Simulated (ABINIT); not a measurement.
**Completion of the band sum in GW: CsGeCl3 (R3m)**

Wanted: gap and time of CsGeCl3 (R3m) with truncated and completed band sums.

Calculated with ABINIT 10.8.3; LDA and many-body steps on it, plane waves.

## Step 1: Starting point

It takes space group R3m (No. 160, trigonal). Conventional cell: a = 7.694 Å, b = 7.694 Å, c = 9.535 Å, α = 90.00°, β = 90.00°, γ = 120.00°. Nearest to Cs lie 12 Cl at 3.86 to 3.90 Å. Nearest to Ge lie 3 Cl at 2.37 Å. Cl has 2 Ge at 2.37 to 3.10 Å and 4 Cs at 3.86 to 3.90 Å nearest. Farther neighbours and most contacts between anions are not listed.

The cell and positions are those that the Materials Project relaxed with its own functionals (PBE, PBE+U or r2SCAN), kept fixed. Spin-orbit coupling is left out unless a step names it.

## Step 2: Empty states on the mesh, 2×2×2 mesh, 276 bands

This step: ABINIT 10.8.3; DFT, LDA, plane waves, norm-conserving pseudopotentials.

The sums over transitions need many empty states on a uniform mesh; this step solves for them.

File run.abi:

```
acell 3*1.0 Angstrom
rprim 
  3.846816390705 2.220960478697 3.178300533600
  -3.846816390705 2.220960478697 3.178300533600
  -0.000000000000 -4.441920957394 3.178300533600
ntypat 3
znucl 55 32 17
natom 5
typat 1 2 3 3 3
xred 
  0.998403350000 0.998403350000 0.998403350000
  0.515533150000 0.515533150000 0.515533150000
  0.496712670000 0.496712670000 0.948638170000
  0.496712670000 0.948638170000 0.496712670000
  0.948638170000 0.496712670000 0.496712670000
pp_dirpath "pseudos"
pseudos "Cs.upf, Ge.upf, Cl.upf"
ecut 56
ngkpt 2 2 2
nshiftk 1
shiftk 0 0 0
kptopt 1
chksymbreak 0
iscf -2
irdden 1
istwfk *1
nband 276
nbdbuf 24
tolwfr 1e-09
nstep 60
prtvol 0
indata_prefix "in"
outdata_prefix "out"
tmpdata_prefix "tmp"
```

The run is started by

```bash
> OMP_NUM_THREADS=1 mpirun -n 4 abinit run.abi > log
```

Numbers of over 12 decimals in the logs are rounded to 6 here.

Log:

```text
.Version 10.8.3 of ABINIT. v10.8.2 released Aug 2026.

 Symmetries : space group R3 m (#160); Bravais hR (rhombohedral)
[... echo of the input left out ...]
== DATASET  1 ==================================================================
-   mpi_nproc: 4, omp_nthreads: 1 (-1 if OMP is not activated)

--- !DatasetInfo
iteration_state: {dtset: 1, }
dimensions: {natom: 5, nkpt: 4, mband: 276, nsppol: 1, nspinor: 1, nspden: 1, mpw: 22041, }
cutoff_energies: {ecut:  56.0, pawecutdg:  -1.0, }
[...]
2.45292    2.47046    2.47046    2.47769    2.48440    2.48529    2.48529    2.50331
   2.50331    2.50708    2.51994    2.54998    2.54998    2.57021    2.57642    2.57643
   2.60173    2.60178    2.64110    2.67616
 prteigrs : prtvol=0 or 1, do not print more k-points.

== END DATASET(S) ==============================================================
================================================================================

 -outvars: echo values of variables after computation  --------
            nband         276
             nkpt           4
          spgroup         160
 [... the other variables as echoed above ...]

 Calculation completed.
```

Elapsed: 7.7 min, on 4 MPI ranks of Intel Xeon Platinum 8375C at 2.90GHz (Ice Lake), shared host; peak memory 0.9 GiB; 31 min of CPU time.

This step gave:

```yaml
gap: 1.977 eV
k_of_the_valence_top: 0.5, 0.5, 0.5
k_of_the_conduction_bottom: 0.5, 0.5, 0.5
least_direct_gap: 1.977 eV
k_points_computed: 4
lowest_point_of_the_top_converged_band_above_the_valence_top: 64.4151 eV
```

On this mesh the gap is 1.977 eV.

The density comes from a self-consistent run that is not shown.

## Step 3: Screening, 2×2×2 mesh, 252 bands, screening to 152.4 eV

The RPA dielectric matrix is built and inverted for each q.

This step: RPA screening on LDA, plane waves, norm-conserving pseudopotentials.

run.abi, as its differences from that of step 2:

```diff
@@ -23,10 +23,11 @@
 chksymbreak 0
-iscf -2
-irdden 1
 istwfk *1
-nband 276
-nbdbuf 24
-tolwfr 1e-09
-nstep 60
-prtvol 0
+occopt 1
+irdwfk 1
+optdriver 3
+nband 252
+ecuteps 5.6
+inclvkb 2
+awtr 1
+symchi 1
 indata_prefix "in"
```

Log:

```text
.Version 10.8.3 of ABINIT. v10.8.2 released Aug 2026.

 Symmetries : space group R3 m (#160); Bravais hR (rhombohedral)
[... echo of the input left out ...]
== DATASET  1 ==================================================================
-   mpi_nproc: 4, omp_nthreads: 1 (-1 if OMP is not activated)

--- !DatasetInfo
iteration_state: {dtset: 1, }
dimensions: {natom: 5, nkpt: 4, mband: 252, nsppol: 1, nspinor: 1, nspden: 1, mpw: 22041, }
cutoff_energies: {ecut:  56.0, pawecutdg:  -1.0, }
electrons: {nelect:   5.20000000E+01, charge:   0.00000000E+00, occopt:   1.00000000E+00, tsmear:   1.00000000E-02, }

 SCREENING: Calculation of the susceptibility and dielectric matrices

 Based on a program developped by R.W. Godby, V. Olevano, G. Onida, and L. Reining.
 Incorporated in ABINIT by V. Olevano, G.-M. Rignanese, and M. Torrent.
.Using double precision arithmetic ; gwpc =  8

[... cell and pseudopotentials left out ...]
--------------------------------------------------------------------------------

 ==== K-mesh for the wavefunctions ====
 Number of points in the irreducible wedge :     4
[... list of points left out ...]
 Together with  6 symmetry operations and time-reversal symmetry
 yields     8 points in the full Brillouin Zone.

 ==== Q-mesh for the screening function ====
 Number of points in the irreducible wedge :     4
[... list of points left out ...]
 Together with  6 symmetry operations and time-reversal symmetry
 yields     8 points in the full Brillouin Zone.

 setmesh: FFT mesh size selected  =    45x   45x   45
          total number of points  =        91125

 vcoul_init : cutoff-mode = AUXILIARY_FUNCTION
 q-points for optical limit:   1
     1)      0.000010    0.000020    0.000030

- screening: taking advantage of time-reversal symmetry
- Maximum band index for partially occupied states nbvw = 26
- Remaining bands to be divided among processors   nbcw = 226
- Number of bands treated by each node ~56

 Number of electrons calculated from density =   52.0000; Expected =   52.0000
 average of density, n =  0.047295
 r_s =    1.7154
 omega_plasma =   20.9780 [eV]

 calculating chi0 at frequencies [eV] :
  1    0.000000E+00    0.000000E+00
  2    0.000000E+00    2.097803E+01

--------------------------------------------------------------------------------
  q-point number  1        q = ( 0.000000, 0.000000, 0.000000) [r.l.u.]
--------------------------------------------------------------------------------
[... chi0 elements left out ...]
 For q-point:  0.000010 0.000020 0.000030
  dielectric constant =   5.9621
  dielectric constant without local fields =   7.2337

  Average fulfillment of the sum rule on Im[epsilon] for q-point    1 :     57.76  [%]
[... wings left out ...]
  q-point number  2        q = ( 0.500000, 0.000000, 0.000000) [r.l.u.]
--------------------------------------------------------------------------------
[... chi0 elements left out ...]
  Average fulfillment of the sum rule on Im[epsilon] for q-point    2 :     60.86  [%]

 [... 2 further q-points ...]
```

Run time: 3.3 min. Hardware: 4 MPI ranks; peak memory 3.5 GiB; 13 min of CPU time.

Numbers from this step:

```
ε∞ with local fields, on this mesh, along the program's q direction : 5.962
the same without local fields                                       : 7.234
plasma frequency                                                    : 20.98 eV
plane waves in the screening matrix                                 : 739
```

Local fields lower ε∞ by 18 %. On a Γ-centred mesh this coarse the value itself is usually too large, while a short band sum pulls it down.

## Step 4: 252 bands

The self-energy is evaluated for the states that the input lists, and the levels follow from it, in one-shot runs by the linearised quasiparticle equation.

This step: G0W0 on LDA, plane waves, norm-conserving pseudopotentials.

run.abi, as its differences from that of step 3:

```diff
@@ -26,8 +26,17 @@
 irdwfk 1
-optdriver 3
+optdriver 4
 nband 252
+gwcalctyp 0
+ecutsigx 56
+symsigma 1
+nkptgw 2
+kptgw 
+  0.5000000000 0.5000000000 0.5000000000
+  0.0000000000 0.0000000000 0.0000000000
+bdgw 
+  25 28
+  24 29
 ecuteps 5.6
-inclvkb 2
-awtr 1
-symchi 1
+irdscr 1
+ppmodel 1
 indata_prefix "in"
```

Log:

```text
.Version 10.8.3 of ABINIT. v10.8.2 released Aug 2026.

 Symmetries : space group R3 m (#160); Bravais hR (rhombohedral)
[... echo of the input left out ...]
== DATASET  1 ==================================================================
-   mpi_nproc: 4, omp_nthreads: 1 (-1 if OMP is not activated)

--- !DatasetInfo
iteration_state: {dtset: 1, }
dimensions: {natom: 5, nkpt: 4, mband: 252, nsppol: 1, nspinor: 1, nspden: 1, mpw: 22041, }
cutoff_energies: {ecut:  56.0, pawecutdg:  -1.0, }
electrons: {nelect:   5.20000000E+01, charge:   0.00000000E+00, occopt:   1.00000000E+00, tsmear:   1.00000000E-02, }

 SIGMA: Calculation of the GW corrections

 Based on a program developped by R.W. Godby, V. Olevano, G. Onida, and L. Reining.
 Incorporated in ABINIT by V. Olevano, G.-M. Rignanese, and M. Torrent.
.Using double precision arithmetic ; gwpc =  8

[... cell and pseudopotentials left out ...]
--------------------------------------------------------------------------------

 ==== K-mesh for the wavefunctions ====
 Number of points in the irreducible wedge :     4
[... list of points left out ...]
 Together with  6 symmetry operations and time-reversal symmetry
 yields     8 points in the full Brillouin Zone.

 ==== Q-mesh for screening function ====
 Number of points in the irreducible wedge :     4
[... list of points left out ...]
 Together with  6 symmetry operations and time-reversal symmetry
 yields     8 points in the full Brillouin Zone.

 vcoul_init : cutoff-mode = AUXILIARY_FUNCTION
 q-points for optical limit:   1
     1)      0.000010    0.000020    0.000030
 setmesh: FFT mesh size selected  =    72x   72x   72
          total number of points  =       373248

 Number of electrons calculated from density =   52.0000; Expected =   52.0000
 average of density, n =  0.047295
 r_s =    1.7154
 omega_plasma =   20.9780 [eV]

 === KS Band Gaps ===
  >>>> For spin  1
   Minimum direct gap =   1.9771 [eV], located at k-point      :   0.5000  0.5000  0.5000
   Fundamental gap    =   1.9771 [eV], Top of valence bands at :   0.5000  0.5000  0.5000
                                       Bottom of conduction at :   0.5000  0.5000  0.5000
 SIGMA fundamental parameters:
 PLASMON POLE MODEL  1
 number of plane-waves for SigmaX                22041
 number of plane-waves for SigmaC and W            739
 number of plane-waves for wavefunctions         22041
 number of bands                                   252
 number of independent spin polarizations            1
 number of spinorial components                      1
 number of k-points in IBZ                           4
 number of q-points in IBZ                           4
 number of symmetry operations                       6
 number of k-points in BZ                            8
 number of q-points in BZ                            8
 number of frequencies for dSigma/dE                 9
 frequency step for dSigma/dE [eV]                0.25
 number of omega for Sigma on real axis              0
 max omega for Sigma on real axis  [eV]           0.00
 zcut for avoiding poles [eV]                     0.10

 EPSILON^-1 parameters (SCR file):
 dimension of the eps^-1 matrix on file            739
 dimension of the eps^-1 matrix used               739
 number of plane-waves for wavefunctions         22041
 number of bands                                   252
 number of q-points in IBZ                           4
 number of frequencies                               2
 number of real frequencies                          1
 number of imag frequencies                          1

 matrix elements of self-energy operator (all in [eV])

 Perturbative Calculation

--- !SelfEnergy_ee
iteration_state: {dtset: 1, }
kpoint     : [   0.500,    0.500,    0.500, ]
spin       : 1
KS_gap     :    1.977
QP_gap     :    3.652
Delta_QP_KS:    1.675
data: !SigmaeeData |
     Band     E0 <VxcDFT>   SigX SigC(E0)      Z dSigC/dE  Sig(E)    E-E0       E
       25  -0.190 -14.219 -18.514   2.820   0.770  -0.299 -15.354  -1.136  -1.326
       26   1.959 -14.764 -16.833   1.329   0.786  -0.272 -15.345  -0.581   1.377
       27   3.936 -11.282  -6.604  -3.323   0.807  -0.239 -10.188   1.094   5.029
       28   3.936 -11.282  -6.604  -3.323   0.807  -0.239 -10.188   1.094   5.029

--- !SelfEnergy_ee
iteration_state: {dtset: 1, }
kpoint     : [   0.000,    0.000,    0.000, ]
spin       : 1
KS_gap     :    5.520
QP_gap     :    7.306
Delta_QP_KS:    1.786
data: !SigmaeeData |
     Band     E0 <VxcDFT>   SigX SigC(E0)      Z dSigC/dE  Sig(E)    E-E0       E
       24  -0.526 -14.055 -18.275   2.783   0.771  -0.298 -15.163  -1.108  -1.634
       25  -0.526 -14.055 -18.275   2.783   0.771  -0.298 -15.163  -1.108  -1.634
       26  -0.340 -13.977 -17.781   2.492   0.772  -0.295 -14.990  -1.014  -1.354
       27   5.180  -7.348  -3.022  -3.405   0.838  -0.193  -6.576   0.772   5.952
       28   6.059  -7.267  -2.987  -3.300   0.840  -0.190  -6.444   0.823   6.882
       29   6.059  -7.267  -2.987  -3.300   0.840  -0.190  -6.444   0.823   6.882

== END DATASET(S) ==============================================================
================================================================================

 -outvars: echo values of variables after computation  --------
           etotal      0.0000000000E+00
            nband         252
             nkpt           4
          spgroup         160
 [... the other variables as echoed above ...]

 Calculation completed.
```

Run time: 73 s. Hardware: 4 MPI ranks; peak memory 2.9 GiB.

Numbers from this step:

| Quantity | Value |
| --- | --- |
| G0W0 gap on the points computed | 3.652 eV |
| starting gap on the mesh | 1.977 eV |
| k of the valence top | 0.5, 0.5, 0.5 |
| k of the conduction bottom | 0.5, 0.5, 0.5 |
| Z at the valence top | 0.786 |
| Z at the conduction bottom | 0.807 |
| least direct G0W0 gap on the computed points | 3.652 eV |

The gap on the mesh goes from 1.98 eV to 3.65 eV, a correction of +1.67 eV.

## Step 5: Screening, 2×2×2 mesh, 46 bands, screening to 152.4 eV

This step: RPA screening on LDA, plane waves, norm-conserving pseudopotentials.

run.abi, as its differences from that of step 4:

```diff
@@ -26,17 +26,8 @@
 irdwfk 1
-optdriver 4
-nband 252
-gwcalctyp 0
-ecutsigx 56
-symsigma 1
-nkptgw 2
-kptgw 
-  0.5000000000 0.5000000000 0.5000000000
-  0.0000000000 0.0000000000 0.0000000000
-bdgw 
-  25 28
-  24 29
+optdriver 3
+nband 46
 ecuteps 5.6
-irdscr 1
-ppmodel 1
+inclvkb 2
+awtr 1
+symchi 1
 indata_prefix "in"
```

Log:

```text
.Version 10.8.3 of ABINIT. v10.8.2 released Aug 2026.

 Symmetries : space group R3 m (#160); Bravais hR (rhombohedral)
[... echo of the input left out ...]
== DATASET  1 ==================================================================
-   mpi_nproc: 4, omp_nthreads: 1 (-1 if OMP is not activated)

--- !DatasetInfo
iteration_state: {dtset: 1, }
dimensions: {natom: 5, nkpt: 4, mband: 46, nsppol: 1, nspinor: 1, nspden: 1, mpw: 22041, }
cutoff_energies: {ecut:  56.0, pawecutdg:  -1.0, }
electrons: {nelect:   5.20000000E+01, charge:   0.00000000E+00, occopt:   1.00000000E+00, tsmear:   1.00000000E-02, }

 SCREENING: Calculation of the susceptibility and dielectric matrices

 Based on a program developped by R.W. Godby, V. Olevano, G. Onida, and L. Reining.
 Incorporated in ABINIT by V. Olevano, G.-M. Rignanese, and M. Torrent.
.Using double precision arithmetic ; gwpc =  8

[... cell and pseudopotentials left out ...]
--------------------------------------------------------------------------------

 ==== K-mesh for the wavefunctions ====
 Number of points in the irreducible wedge :     4
[... list of points left out ...]
 Together with  6 symmetry operations and time-reversal symmetry
 yields     8 points in the full Brillouin Zone.

 ==== Q-mesh for the screening function ====
 Number of points in the irreducible wedge :     4
[... list of points left out ...]
 Together with  6 symmetry operations and time-reversal symmetry
 yields     8 points in the full Brillouin Zone.

 setmesh: FFT mesh size selected  =    45x   45x   45
          total number of points  =        91125

 vcoul_init : cutoff-mode = AUXILIARY_FUNCTION
 q-points for optical limit:   1
     1)      0.000010    0.000020    0.000030

- screening: taking advantage of time-reversal symmetry
- Maximum band index for partially occupied states nbvw = 26
- Remaining bands to be divided among processors   nbcw = 20
- Number of bands treated by each node ~5

 Number of electrons calculated from density =   52.0000; Expected =   52.0000
 average of density, n =  0.047295
 r_s =    1.7154
 omega_plasma =   20.9780 [eV]

 calculating chi0 at frequencies [eV] :
  1    0.000000E+00    0.000000E+00
  2    0.000000E+00    2.097803E+01

--------------------------------------------------------------------------------
  q-point number  1        q = ( 0.000000, 0.000000, 0.000000) [r.l.u.]
--------------------------------------------------------------------------------
[... chi0 elements left out ...]
 For q-point:  0.000010 0.000020 0.000030
  dielectric constant =   5.8242
  dielectric constant without local fields =   7.0535

  Average fulfillment of the sum rule on Im[epsilon] for q-point    1 :     18.08  [%]
[... wings left out ...]
  q-point number  2        q = ( 0.500000, 0.000000, 0.000000) [r.l.u.]
--------------------------------------------------------------------------------
[... chi0 elements left out ...]
  Average fulfillment of the sum rule on Im[epsilon] for q-point    2 :     27.95  [%]

 [... 2 further q-points ...]
```

Run time: 25 s. Hardware: 4 MPI ranks; peak memory 2.1 GiB.

Numbers from this step:

* ε∞ with local fields, on this mesh, along the program's q direction: 5.824
* the same without local fields: 7.053
* plasma frequency: 20.98 eV
* plane waves in the screening matrix: 739

[end of part 1 of 2]

[Paths, hosts, dates, memory and timing lines, banners, echoed tables and standing remarks are left out of the program output.]

[Logs are printed without paths, hosts, clocks, repeated set-up lines and the standing remarks that a program may print on its own settings, such as how far it seeks lower states.]

[Runs of the session that timed out or met a known fault of the program may be left out.]

[Hosts, paths, dates, database ids (printed as entryN), source tags and the programs' standing remarks are cut or masked in the printed files.]

[G0W0 gaps are taken among the corrected bands and points alone; a level outside them can change the order at an edge.]

[Where the unnamed code stands beside ABINIT at settings called matched, ABINIT's density can come from a denser mesh and the files from another edition; pairs whose starting gaps differed by over 0.03 eV were left out, so agreement reads better than it is.]
